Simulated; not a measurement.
**O_Br in Na3BrO from one Python script**

The cell holds 60 atoms: 36 Na, 11 Br and 13 O. Cell: a = 10.156 Å, b = 12.847 Å, c = 9.084 Å, α = 90.0°, β = 90.0°, γ = 108.4°. It derives from Na3BrO (space group Pm-3m). Nearest the centre at fractional (0.667, 0.667, 0.500): O57 at 0.00 Å, Na54 at 3.21 Å, Na48 at 3.21 Å, Na33 at 3.21 Å, Na52 at 3.21 Å, Na51 at 3.21 Å, Na36 at 3.21 Å, Na35 at 3.21 Å.

```
method            : plane-wave PAW DFT, PBEsol; Python script: charge states of a defect supercell, host, and levels with image-charge correction and alignment
program           : unnamed code
settings          : 1x1x1 shifted 0.25 0.25 0.25 k-mesh, twin task dl-c8e363d9fe962eab
cost              : 1 run, 17 min in all on 4 threads of Arm Neoverse V2, shared host (the runs of this entry)
notes             : Only the listed charges were run, so further levels can’t show. Keep in mind: one k-point off the zone centre stands for the whole zone; PBEsol makes the gap too small and tends to spread out bound carriers; where a gas molecule sets a chemical potential or the host’s formation energy, its binding is uncorrected.
gap of the host   : 1.94 eV
level (0/minus 1) : 0.50 eV from the valence top
```

Between neighbouring charges the script places (0/−1) at 0.50 eV above the valence top, in a gap of 1.94 eV. The image-charge corrections reach 0.39 eV.

[Logs are printed without paths, hosts, clocks, repeated set-up lines and the standing remarks that a program may print on its own settings, such as how far it seeks lower states.]

[Hosts, paths, dates, database ids (printed as entryN), source tags and the programs' standing remarks are cut or masked in the printed files.]
